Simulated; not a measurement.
# Ti_Si in Si3N4 (P6_3/m), charge −1, part 2 of 2

Wanted: the geometry of Ti_Si at charge −1 in Si3N4 (P6_3/m), and the states that it brings. We take a cell of 126 host atoms with 1 Si taken out and 1 Ti put in.

Plane-wave PAW DFT, PBEsol; relaxation and single points of a defect supercell at fixed charge in a uniform background.

So far: Starting point; Geometry, PBEsol.

## Step 3: Single point on the relaxed structure

Level of this step: plane-wave PAW DFT, PBEsol; single point of a charged defect supercell on the structure relaxed with PBEsol; PAW set soft_1.

Defect states can disperse in a cell of this size, so the energy is taken again at a 2×2×2 shifted mesh, on the relaxed structure. This run also reports how far each state near the gap is spread, and the spin density at the nuclei.

The sampling is now a 2×2×2 shifted mesh.

Input file qm1_M1.point/input.yaml:

```yaml
crystal:
  checkpoint: "../qm1_M1.relax.run"
  host: checkpoint
total_charge: -1
basis:
  ecutwfc: 420
  xc_grid: 2
hamiltonian:
  xc: pbesol
  pseudopotentials: { kind: paw, paw: { folder: soft_1 }, xc_functional: pbe }
kpoints:
  mp_grid: { grid: [2, 2, 2], shift: [0.5, 0.5, 0.5] }
magnetization:
  spin_polarized: true
  initial_magnetization: 1
  spin_locking: { lock_magnetization: hard }
scf:
  occupations: { method: fermi_dirac, width: 0.01 }
  max_iter: 60
output:
  forces: true
  eigenvalues: true
  charged_corrections:
    epsilon: [4.29, 4.29, 4.37]
    static_epsilon: [8.29, 8.29, 8.25]
    defect_position: [0.352834, 0.473222, 0.583333]
  eigenstates: { localisation: true }
  populations: true
  efg: {}
  band_densities: [{ bands: [v1, v1] }, { bands: [c1, c1] }]
  write_density: true
  write_potential: true
  volumetric_format: npy
  elf: true
checkpoint:
  read: "../qm1_M1.relax.run"
  write: "../qm1_M1.point.run"
  compress: false
  write_wavefunctions: false
  write_every: 100000
```

Launch:

```console
$ dft run input.yaml --threads 4 --pin off --max-ram 15073MiB --backend cpu --events-out ev --progress --plain --runs-dir out
```

Numbers of over 12 decimals in the logs are rounded to 6 here.

The log of the run:

```text
[...]
crystal.checkpoint: the structure is that of <dir>, a `relax` run, at its step 9: its result, under pbesol at a charge of -1 e; 126 atoms read, 1 with a starting moment; crystal.structure_sha256 for this input is
[...]
Crystal: 126 atoms, lattice volume = 1318.628 Å³
Basis set: ecut = 420 eV, 25805 PW (Γ), exchange–correlation on 180×180×120 points (8 copies of the dense FFT grid, shifted against one another)
Bands: 419, of which v1, the nominal top of the filled ones, is band 293 counted from 1 (292 counted from 0)
Symmetry: 1 space group operations
[...]
k-points: 4 of 8 (time reversal used)
[...]
Starting moments: Σ|m| = 1 μB on 1 of 126 sites; this step starts from the density that it was given
[...]
SCF iter   5: F=-62805.335508 eV  HF=-62805.335508 eV  |F-HF|=1.67e-8  |Δ(HF+E_count)|=   2.74e-8  Δρ=6.42e-7 (↑6.42e-7 ↓5.92e-7)  dr2=2.00e-8  dr2_m=8.42e-10  M=1.000 μB ∫|m|=1.102 μB  ethr=1.71e-11  ⟨swp⟩=15.0  Hψ=19727  notcnv=0
SCF 1 converged in 5 iterations: F = -62805.335508 eV  dr2 = 2.00e-8
[...]
SCF converged after 5 iterations
Magnetization: 1.0000 μB (293.0000 up, 292.0000 down)
Absolute magnetization: 1.1031 μB (∫|ρ↑−ρ↓|, with the PAW one-centre terms)
[...]
Per-site moments (μB) at R_I (Å): [(7.605709432405469e-5, 0.712528), (0.00484741, 0.688451), (5.477420521145161e-5, 0.711534), [... 123 left out ...]
Free energy (F): -62805.335508 eV
[...]
Internal energy: -62805.335508 eV  (E = F + TS)
E sigma→0 (E₀):  -62805.335508 eV
Fermi energy:    11.645486 (↑ 11.645486, ↓ 10.145747) eV
[...]
--- Forces (eV/Å), atoms counted from 1 ---
  atom   1  Si    -0.00119860    -0.00284736     0.00124113
  atom   2  Si     0.00315596    -0.00076468     0.00359425
  [... 41 atoms left out ...]
  atom  44  Ti     0.01921391    -0.01538431     0.00508561
  [... 7 atoms left out ...]
  atom  52  Si     0.00386880     0.00406314    -0.00106148
  [... 3 atoms left out ...]
  atom  56  Si     0.00276436     0.00973361     0.00050922
  [... 5 atoms left out ...]
  atom  62  N     -0.00945037    -0.00529364    -0.00153261
  [... 4 atoms left out ...]
  atom  67  N     -0.01120918    -0.00305560    -0.00048670
  [... 3 atoms left out ...]
  atom  71  N     -0.00418278     0.00672632    -0.01266937
  [... 11 atoms left out ...]
  atom  83  N     -0.00409495     0.00168545     0.00149425
  [... 2 atoms left out ...]
  atom  86  Si     0.00328048    -0.00031970    -0.00263163
  [... 26 atoms left out ...]
  atom 113  N     -0.00269028     0.00605442     0.00805540
  [... 13 atoms left out ...]
  max |Σ_I F_I| component: 3.14e-5 eV/Å
--- PAW observables at the nuclei: V_zz in 10²¹ V/m², potentials from the cell's mean, atoms counted from 1 ---
  [... 2 lines on atoms farther from the defect left out ...]
  atom   2  Si V_zz =    -1.775150   η = 0.8705   by run symmetry: allowed
            electrostatic potential = -1360.441469 V   contact ρ = 12820.743383 e/Å³   contact ρ_s (e/Å³): all electrons +0.415498, valence +0.421504
  [... 82 lines on atoms farther from the defect left out ...]
  atom  44  Ti V_zz =    +6.385529   η = 0.3861   by run symmetry: allowed
[...]
atom  52  Si V_zz =    -2.307343   η = 0.5497   by run symmetry: allowed
[...]
atom  56  Si V_zz =    -2.269121   η = 0.9668   by run symmetry: allowed
[...]
atom  62  N  V_zz =    +2.803091   η = 0.1861   by run symmetry: allowed
[...]
atom  67  N  V_zz =    +3.107640   η = 0.8657   by run symmetry: allowed
[...]
atom  71  N  V_zz =    +2.820468   η = 0.2843   by run symmetry: allowed
[...]
atom  83  N  V_zz =    -4.187920   η = 0.0539   by run symmetry: allowed
[...]
atom  86  Si V_zz =    -1.779442   η = 0.8648   by run symmetry: allowed
[...]
atom 113  N  V_zz =    +2.818961   η = 0.2827   by run symmetry: allowed
[...]
F Makov-Payne    = n/a  (the rows are of the electrons' constant alone; dft place-levels tells what screens the charge)
[...]
--- Band table (eV; the first three rows and the last of 8) ---
[...]
[... further k-points left out ...]
--- Löwdin populations: 126 sites ---
  site symbol       q [e]    m [muB]
     0     Si      2.6487     0.0003
     1     Si      2.6707     0.0145
  [... 41 atoms left out ...]
    43     Ti     10.9434     0.8115
  [... 7 atoms left out ...]
    51     Si      2.6625     0.0065
  [... 3 atoms left out ...]
    55     Si      2.6704     0.0075
  [... 5 atoms left out ...]
    61      N      5.9056    -0.0081
  [... 4 atoms left out ...]
    66      N      5.9140     0.0072
  [... 3 atoms left out ...]
    70      N      5.8934    -0.0103
  [... 11 atoms left out ...]
    82      N      5.8970    -0.0022
  [... 2 atoms left out ...]
    85     Si      2.6707     0.0144
  [... 26 atoms left out ...]
   112      N      5.8934    -0.0103
  [... 13 atoms left out ...]
  spilling = 0.013920 (of n_electrons = 585.000000)
--- Band densities, each state counted as filled ---
  window                                       electrons  max residual (eV)  cut levels
  bands: [v1, v1]                    1.000000 + 1.000000             2.0e-4           0
  bands: [c1, c1]                    1.000000 + 1.000000             2.0e-4           0
```

Wall time 8.3 min (4 threads of Arm Neoverse V1, shared host); peak memory 10 GiB; 33 min of CPU time.

Under PBEsol at a 2×2×2 shifted mesh the largest force component on this structure is 0.02 eV/Å.

States next to the filling edge at the first k-point, on the run's own zero (eigenstates.tsv). The participation number counts the atoms that a state is spread over, of 126; bands count from 0.

```csv
spin,band,energy (eV),occupation,participation,largest share on,share
down,286,7.677,1.00,36.7,N66,0.08
down,287,7.741,1.00,58.4,N23,0.04
down,288,7.800,1.00,32.4,N64,0.09
down,289,7.869,1.00,40.4,N108,0.06
down,290,7.944,1.00,41.5,N62,0.10
down,291,8.018,1.00,19.4,N62,0.13
down,292,12.207,0.00,3.0,Ti44,0.57
down,293,12.374,0.00,5.6,Ti44,0.41
down,294,12.460,0.00,7.7,Ti44,0.34
down,295,12.703,0.00,83.9,Ti44,0.05
down,296,12.785,0.00,19.1,Ti44,0.21
up,287,7.738,1.00,58.3,N23,0.04
up,288,7.797,1.00,31.4,N64,0.09
up,289,7.865,1.00,40.7,N108,0.06
up,290,7.942,1.00,42.9,N62,0.10
up,291,8.014,1.00,19.3,N62,0.14
up,292,11.377,1.00,2.5,Ti44,0.62
up,293,11.915,0.00,2.5,Ti44,0.63
up,294,12.276,0.00,5.7,Ti44,0.40
up,295,12.503,0.00,4.6,Ti44,0.46
up,296,12.689,0.00,77.3,Ti44,0.06
up,297,12.774,0.00,59.0,Ti44,0.10
```

Under PBEsol at the first k-point of a 2×2×2 shifted mesh, the highest filled state is spin up, spread over 3 of 126 atoms, and the lowest empty one, 0.54 eV above it, is spin up, spread over 2 of 126 atoms.

Löwdin populations of the atoms near the centre, and their excess over far atoms of the same element, which can also hold differences between inequivalent host sites (the log counts sites from 0):

```csv
atom,distance from the centre (Å),electrons,excess
Ti44,0.19,10.943,-
N67,1.80,5.914,0.005
N62,1.92,5.906,-0.003
N113,1.97,5.893,-0.015
N71,1.97,5.893,-0.015
Si2,2.95,2.671,0.022
Si86,2.95,2.671,0.022
N83,3.01,5.897,-0.012
```

The largest moments in the atoms' spheres: Ti44 0.49, N77 0.01, Si2 0.00, Si86 0.00, N62 0.00, Si89 0.00 μB.

Contact couplings A = (2/3) μ0 ge μB gN μN ρs / (2S h), for each element's most abundant magnetic isotope:

```csv
atom,isotope,distance from the centre (Å),contact spin density (e/Å³),A (MHz)
Si2,29Si,2.95,0.415,-54.7
Si86,29Si,2.95,0.415,-54.7
Si56,29Si,3.05,0.226,-29.8
Si52,29Si,3.05,0.177,-23.4
Si53,29Si,4.67,0.163,-21.5
Si89,29Si,3.10,0.153,-20.2
Si47,29Si,3.10,0.153,-20.2
Ti44,47Ti,0.19,-0.480,18.0
N77,14N,3.32,0.151,7.2
N62,14N,1.92,-0.0824,-3.9
```

Spin density in the ab plane at fractional z = 0.583, through the centre, with atoms of Si and Ti and N within 0.45 Å of it.

Ten even steps from '0' (-0.02 e/Å³) to '9' (0.55 e/Å³), each cell a mean:
```
0000000000000000000000000000000000000
0000000000000000000000000000000000000
0000000000000000000000000000000000000
0000000000000000000000000000000000000
0000000000000000000000000000000000000
0000000000000000000000000000000000000
0000000000000000000000000000000000000
0000000000000000000000000000000000000
0000000000000000000000000000000000000
0000000000000000111100000000000000000
0000000000000003421000000000000000000
0000000000001369410000000000000000000
0000000000016972000000000000000000000
0000000000169311000000000000000000000
0000000000111000000000000000000000000
0000000000000000000000000000000000000
0000000000000000000000000000000000000
0000000000000000000000000000000000000
0000000000000000000000000000000000000
0000000000000000000000000000000000000
0000000000000000000000000000000000000
0000000000000000000000000000000000000
0000000000000000000000000000000000000
0000000000000000000000000000000000000
```
Columns run along a (13.2 Å), rows up along b (13.2 Å). Atoms in or near the plane, at fractional coordinates: Si at (0.02, 0.81), Ti at (0.37, 0.48), Si at (0.69, 0.14), Si at (0.19, 0.21), Si at (0.53, 0.88), Si at (0.86, 0.55), Si at (0.12, 0.65), Si at (0.45, 0.31), Si at (0.79, 0.98), N at (0.00, 0.67), N at (0.33, 0.32), N at (0.67, 0.00), N at (0.21, 0.46), N at (0.55, 0.12) and more.

ELF in the ab plane at fractional z = 0.583, through the centre, with atoms of Si and Ti and N within 0.45 Å of it. It is the smooth field of the valence electrons, not physical close to the nuclei.

Ten even steps from '0' (0.01) to '9' (0.88), each cell a mean:
```
0000122100000000000126985796331210000
0000000000000000012127986542222100121
2122210012332100122323421112210025775
2122201478875201222467641000001588997
3212115873685101237998973000026843896
5763138855873000379626851000148758963
9985259998630001689767410000147885348
3797235653100002467652000000013311476
6983322110000000112210000000000115885
6522221001221000122200000000012226987
1122210246751134432112333100122232431
0000015789944788511478886200221357752
0000268448737777204873686100125998984
0001587578357542127965873000269824872
0001478863135665348998630001489767620
0000133212686688324553100001367763100
0000000137953796321210000000011110000
0000022149988852222100110000000000000
2001222335532222210025653222210001233
4101212455310000002689985122210158887
3001248999851000147736984322102785488
1001488448830000268658844675215985786
0003797577300000268875369987437999752
0014788752000000133311574389523554200
```
Columns run along a (13.2 Å), rows up along b (13.2 Å). Atoms in or near the plane, at fractional coordinates: Si at (0.02, 0.81), Ti at (0.37, 0.48), Si at (0.69, 0.14), Si at (0.19, 0.21), Si at (0.53, 0.88), Si at (0.86, 0.55), Si at (0.12, 0.65), Si at (0.45, 0.31), Si at (0.79, 0.98), N at (0.00, 0.67), N at (0.33, 0.32), N at (0.67, 0.00), N at (0.21, 0.46), N at (0.55, 0.12) and more.

Valence density in the ab plane at fractional z = 0.583, through the centre, with atoms of Si and Ti and N within 0.45 Å of it. It is the smooth field of the valence electrons, not physical close to the nuclei.

Ten steps, logarithmic in the rise over the least value, from '0' (0.01 × 1e0 e/Å³) to '9' (9.92 × 1e0 e/Å³), each cell a mean:
```
0001122111111100001123577654222210000
0011111000111100112224554332222110000
1222210011222111222223321112221112222
2222211235543211222344321111112355543
2222112467753111223566531000123677653
3432124677531000135777521001135676533
6643234554210000135765311111123443235
7754223321000000134432111111111111357
7643122210000000112111111110001123467
4322222100000001111110111110112223454
1122211122211345421111222111222222322
1111123455435898521235553211222234321
1001236777558997312467753111123566532
0011346765357763224677631000124677631
1111234432234543234554210000135775321
1111111112367764323321000000123432111
1100011124677753222210000000111111111
1100122234565432222100000011111100011
2111222123332222221112221222221001222
2112222333211111112355543222211124554
2111234565321000124677643122211357764
1001246776310001236776433343223577652
0001257764211111234543345654333555320
0001244432111111112112367765323332100
```
Columns run along a (13.2 Å), rows up along b (13.2 Å). Atoms in or near the plane, at fractional coordinates: Si at (0.02, 0.81), Ti at (0.37, 0.48), Si at (0.69, 0.14), Si at (0.19, 0.21), Si at (0.53, 0.88), Si at (0.86, 0.55), Si at (0.12, 0.65), Si at (0.45, 0.31), Si at (0.79, 0.98), N at (0.00, 0.67), N at (0.33, 0.32), N at (0.67, 0.00), N at (0.21, 0.46), N at (0.55, 0.12) and more.

From the caveats of place-levels on the PBEsol run of this state at a 2×2×2 shifted mesh, each cut to its opening words:

- charge −1 (1 μB): flagged: stability check not made

## Step 4: Summary of results

| Item | Value |
| --- | --- |
| charge | −1 |
| total moment | 1.00 μB, locked in the input |
| energy gained in the first finished relaxation of this state as set up | 6.60 eV, from the randomly displaced start |
| largest displacement from the ideal sites | 0.23 Å |
| neighbours of Ti44 | N 1.90, N 1.90, N 1.93, N 1.98, N 2.84, Si 2.96, Si 2.96, Si 2.96, Si 2.98, Si 2.98 Å |
| correction by place-levels, image charge and alignment (PBEsol) | 0.12 eV |
| move of Ti44 off its site | 0.19 Å |
| highest filled state at the first k-point | spin up, spread over 3 of 126 atoms |
| lowest empty state at the first k-point | 0.54 eV above it, spin up, spread over 2 of 126 atoms |
| largest contact hyperfine coupling | -55 MHz (29Si, Si2) |

In words: At charge −1 the cell relaxes by 6.60 eV from its start (a figure that depends in part on that start) in its first finished relaxation; after the last one (PBEsol) atoms stand up to 0.23 Å from the ideal sites; at the first k-point the highest filled state is spread over 3 of 126 atoms and the lowest empty one lies 0.54 eV above it. place-levels (PBEsol) holds charge −1 at 1 μB, and puts (0/−1) at 3.13 eV above the valence top, with a gap of 4.19 eV. The energy fell by 6.600 eV from the randomly displaced start; against the sites as typed, N71 ends farthest off, by 0.23 Å, once the mean shift is taken out. Against a neutral run at the same places, place-levels reads the difference in charge as narrow (1.06 Å where it is widest against the cell, wide from 1.51 Å); the carrier so read can be that of either run. Keep in mind: the images are only 8.7 Å apart; PBEsol makes the gap too small and tends to spread out bound carriers.

[Logs are printed without paths, hosts, clocks, repeated set-up lines and the standing remarks that a program may print on its own settings, such as how far it seeks lower states.]

[Hosts, paths, dates, database ids (printed as entryN), source tags and the programs' standing remarks are cut or masked in the printed files.]

[A defect's name tells the site on which it was built; relaxed atoms can leave that site.]

[For some hosts the program warned that the k-mesh of the response run may be too coarse for force constants and the static dielectric constant; such warnings are not shown here.]
